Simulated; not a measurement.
# GdCoC2: parallel and opposed starts, part 2 of 2

Aim: find out whether GdCoC2 carries moments, and which collinear order costs least.

Plane-wave spin-polarised DFT; first run at PBE with U = 6 eV on Gd f; each input names its own settings.

So far, largest site moment (μB): step 2 (order 1, typed as ferro ++) 6.99; step 3 (run 2 (antiferro q=(0,0,1/2) +−+−)) 6.98; step 4 (start 3: antiferro q=(1/2,1/2,1/2) +−+−) 6.98.

## Step 5: Order 4, typed as antiferro q=(1/2,0,0) +−+−

Level of this step: PBE with U = 6 eV on Gd f; plane-wave spin-polarised DFT, collinear, PAW, self-consistent single point; PAW set soft_1.

The density is converged from the given moments; the state reached depends on that start.

This order needs a doubled cell of 8 atoms.

This run holds the same structure in another cell (b 5.226 → 3.747 Å, c 5.226 → 3.747 Å, α 50.8 → 73.5°, β 45.8 → 90.0°, γ 45.8 → 90.0°).

The input, input.yaml:

```yaml
crystal:
  lattice:
    - [7.28598516, 0.0, 0.0]
    - [0.0, 2.241891455, 3.00195004]
    - [0.0, -2.241891455, 3.00195004]
  atoms:
    - { symbol: Gd, position: [0.0, 0.00388472, 0.00388472], spin: 7.0 }
    - { symbol: Gd, position: [0.5, 0.00388472, 0.00388472], spin: -7.0 }
    - { symbol: Co, position: [0.25, 0.38828412, 0.38828412], spin: 2.0 }
    - { symbol: Co, position: [0.75, 0.38828412, 0.38828412], spin: -2.0 }
    - { symbol: C, position: [0.25, 0.84968538, 0.54313322] }
    - { symbol: C, position: [0.75, 0.84968538, 0.54313322] }
    - { symbol: C, position: [0.25, 0.54313322, 0.84968538] }
    - { symbol: C, position: [0.75, 0.54313322, 0.84968538] }
magnetization:
  spin_polarized: true
kpoints:
  mp_grid: { grid: [4, 8, 8] }
hamiltonian:
  xc: pbe
  hubbard:
    sites: [{ species: Gd, l: f, u_eff: 6.0 }]
    projectors: ortho-atomic
  pseudopotentials: { kind: paw, paw: { folder: soft_1 } }
scf:
  occupations: { method: fermi_dirac, width: 0.05 }
  lower_state_search: "off"
checkpoint:
  write: ground.run
  compress: false
  write_wavefunctions: false
  write_every: 100000
```

The run is started by

```
dft run input.yaml --threads 4 --pin off --max-ram 8192MiB --backend cpu --events-out ev --progress --plain --runs-dir out
```

Numbers of over 12 decimals in the logs are rounded to 6 here.

Output:

```text
[...]
Crystal: 8 atoms, lattice volume = 98.070 Å³
Basis set: ecut = 420 eV, 1949 PW (Γ)
Bands: 63, of which v1, the nominal top of the filled ones, is band 43 counted from 1 (42 counted from 0)
Symmetry: 2 space group operations
[...]
k-points: 78 of 256 (time reversal used)
[...]
Starting moments: Σ|m| = 18 μB on 4 of 8 sites
[...]
Free energy (F): -29923.407130 eV
[...]
Internal energy: -29923.380759 eV  (E = F + TS)
E sigma→0 (E₀):  -29923.393945 eV
Entropy (-TS):   -0.026371 eV (-3.296 meV/atom)
Fermi energy:    15.372548 eV
[...]
Occupation matrices written to <dir>
[key lines of the parts left out:]
SCF converged after 18 iterations
Magnetization: 0.0000 μB (43.0000 up, 43.0000 down)
```

It took 16 s on 4 threads of Intel Xeon Platinum 8488C (Sapphire Rapids), shared host; peak memory 1 GiB.

The run ends antiferromagnetic, with moments up to 6.98 μB; some typed moments fell under 0.15 μB, 1.06 meV an atom above the first run in free energy.

## Step 6: Start 5: antiferro q=(0,1/2,1/2) +−−+

The cell is doubled to 8 atoms to hold this order.

This run holds the same structure in another cell (a 7.286 → 3.643 Å, b 3.747 → 7.493 Å, c 3.747 → 6.004 Å, α 73.5 → 36.8°).

input.yaml, the sections that differ from step 5:

```yaml
crystal:
  lattice:
    - [3.64299258, 0.0, 0.0]
    - [0.0, 4.48378291, 6.00390008]
    - [0.0, 0.0, 6.00390008]
  atoms:
    - { symbol: Gd, position: [0.0, 0.0, 0.00388472], spin: 7.0 }
    - { symbol: Gd, position: [0.0, 0.5, 0.00388472], spin: -7.0 }
    - { symbol: Co, position: [0.5, 0.0, 0.38828412], spin: -2.0 }
    - { symbol: Co, position: [0.5, 0.5, 0.38828412], spin: 2.0 }
    - { symbol: C, position: [0.5, 0.15327608, 0.54313322] }
    - { symbol: C, position: [0.5, 0.65327608, 0.54313322] }
    - { symbol: C, position: [0.5, 0.84672392, 0.84968538] }
    - { symbol: C, position: [0.5, 0.34672392, 0.84968538] }
kpoints:
  mp_grid: { grid: [8, 4, 8] }
# magnetization, hamiltonian, scf, checkpoint: as in step 5
```

Output:

```text
[...]
Crystal: 8 atoms, lattice volume = 98.070 Å³
Basis set: ecut = 420 eV, 1943 PW (Γ)
Bands: 63, of which v1, the nominal top of the filled ones, is band 43 counted from 1 (42 counted from 0)
Symmetry: 4 space group operations
[...]
k-points: 65 of 256 (time reversal used)
[...]
Starting moments: Σ|m| = 18 μB on 4 of 8 sites
[...]
Per-site moments (μB) at R_I (Å): [(6.979764, 1.096881), (-6.979764, 1.096881), (-0.015082, 0.798162), (0.015082, 0.798162), (0.00117876, 0.566987), (-0.00117876, 0.566987), (0.00117876, 0.566987), (-0.00117876, 0.566987)]
Free energy (F): -29923.410590 eV
[...]
Internal energy: -29923.384281 eV  (E = F + TS)
E sigma→0 (E₀):  -29923.397435 eV
Entropy (-TS):   -0.026308 eV (-3.289 meV/atom)
Fermi energy:    15.373433 eV
[...]
Occupation matrices written to <dir>
[key lines of the parts left out:]
SCF converged after 18 iterations
Magnetization: 0.0000 μB (43.0000 up, 43.0000 down)
```

It took 15 s on 4 threads; peak memory 0.94 GiB; 58 s of CPU time.

The run ends antiferromagnetic, with moments up to 6.98 μB; some typed moments fell under 0.15 μB, 0.630 meV an atom above the first run in free energy.

## Step 7: Run 6 (antiferro q=(0,1/2,1/2) +−+−)

This order needs a doubled cell of 8 atoms.

Changes to input.yaml since step 6:

```diff
@@ -8,4 +8,4 @@
     - { symbol: Gd, position: [0.0, 0.5, 0.00388472], spin: -7.0 }
-    - { symbol: Co, position: [0.5, 0.0, 0.38828412], spin: -2.0 }
-    - { symbol: Co, position: [0.5, 0.5, 0.38828412], spin: 2.0 }
+    - { symbol: Co, position: [0.5, 0.0, 0.38828412], spin: 2.0 }
+    - { symbol: Co, position: [0.5, 0.5, 0.38828412], spin: -2.0 }
     - { symbol: C, position: [0.5, 0.15327608, 0.54313322] }
```

Output:

```text
[...]
Crystal: 8 atoms, lattice volume = 98.070 Å³
Basis set: ecut = 420 eV, 1943 PW (Γ)
Bands: 63, of which v1, the nominal top of the filled ones, is band 43 counted from 1 (42 counted from 0)
Symmetry: 4 space group operations
[...]
k-points: 65 of 256 (time reversal used)
[...]
Starting moments: Σ|m| = 18 μB on 4 of 8 sites
[...]
Per-site moments (μB) at R_I (Å): [(6.979764, 1.096881), (-6.979764, 1.096881), (-0.015096, 0.798162), (0.015096, 0.798162), (0.00117882, 0.566987), (-0.00117882, 0.566987), (0.00117882, 0.566987), (-0.00117882, 0.566987)]
Free energy (F): -29923.410590 eV
[...]
Internal energy: -29923.384281 eV  (E = F + TS)
E sigma→0 (E₀):  -29923.397435 eV
Entropy (-TS):   -0.026308 eV (-3.289 meV/atom)
Fermi energy:    15.373434 eV
[...]
Occupation matrices written to <dir>
[key lines of the parts left out:]
SCF converged after 18 iterations
Magnetization: 0.0000 μB (43.0000 up, 43.0000 down)
```

Wall time 24 s (4 threads); peak memory 0.9 GiB.

The run ends antiferromagnetic, with moments up to 6.98 μB; some typed moments fell under 0.15 μB, 0.630 meV an atom above the first run in free energy.

## Step 8: Ranking

Lowest of the starts tried; no proof of the ground state; magnetic atoms are those with over 0.25 μB in the lowest state with moments; «order kept» is no where a typed moment turned over or fell under 0.15 μB. Ranking, by row:

| typed order | final state | order kept | energy over the lowest (meV an atom) | energy (meV a magnetic atom) | largest moment (μB) | net moment (μB a cell) | atoms |
| --- | --- | --- | --- | --- | --- | --- | --- |
| ferro ++ | ferromagnetic | no | 0 | 0 | 6.985 | 7.025 | 4 |
| antiferro q=(0,1/2,1/2) +-+- | antiferromagnetic | no | 0.63 | 2.52 | 6.98 | 0 | 8 |
| antiferro q=(0,1/2,1/2) +--+ | antiferromagnetic | no | 0.63 | 2.52 | 6.98 | 0 | 8 |
| antiferro q=(0,0,1/2) +-+- | antiferromagnetic | no | 0.718 | 2.874 | 6.979 | 0 | 8 |
| antiferro q=(1/2,0,0) +-+- | antiferromagnetic | no | 1.062 | 4.25 | 6.976 | 0 | 8 |
| antiferro q=(1/2,1/2,1/2) +-+- | antiferromagnetic | no | 1.17 | 4.681 | 6.975 | 0 | 8 |

## Step 9: Results

```json
{"lowest state found": "ferromagnetic (typed ferro ++)", "largest site moment in that state": "6.99 μB", "net moment a cell in that state": "7.03 μB", "next state": "antiferromagnetic, 2.52 meV a magnetic atom higher"}
```

In words: Of the runs that finished, the ferromagnetic state from the start «ferro ++» lies lowest, with moments up to 6.99 μB, 2.5 meV a magnetic atom below the next, an antiferromagnetic state.

What this leaves open: Only free energies at a smearing of 0.05 eV are compared; with states at the Fermi level the differences shift at zero width. Only 5 distinct end states were reached, which is no proof of the ground state: further patterns and wavevectors are not in the ranking. The cell is a computed entry of a database, at its computed volume; whether it is the phase that this substance takes at low temperature was not checked, so the results belong to this structure alone. The program's own search for lower states was off in the run that this rests on. The 4f shell is half filled, so it carries no orbital moment to first order.

[Logs and program files are shortened in this print: banners, set-up blocks, solver, clock and traceback lines can be left out without a mark of their own.]

[Logs are printed without paths, hosts, clocks, repeated set-up lines and the standing remarks that a program may print on its own settings, such as how far it seeks lower states.]

[Hosts, paths, dates, database ids (printed as entryN), source tags and the programs' standing remarks are cut or masked in the printed files.]

[Where a cell is said to come from a database of computed structures, the database is the Materials Project.]
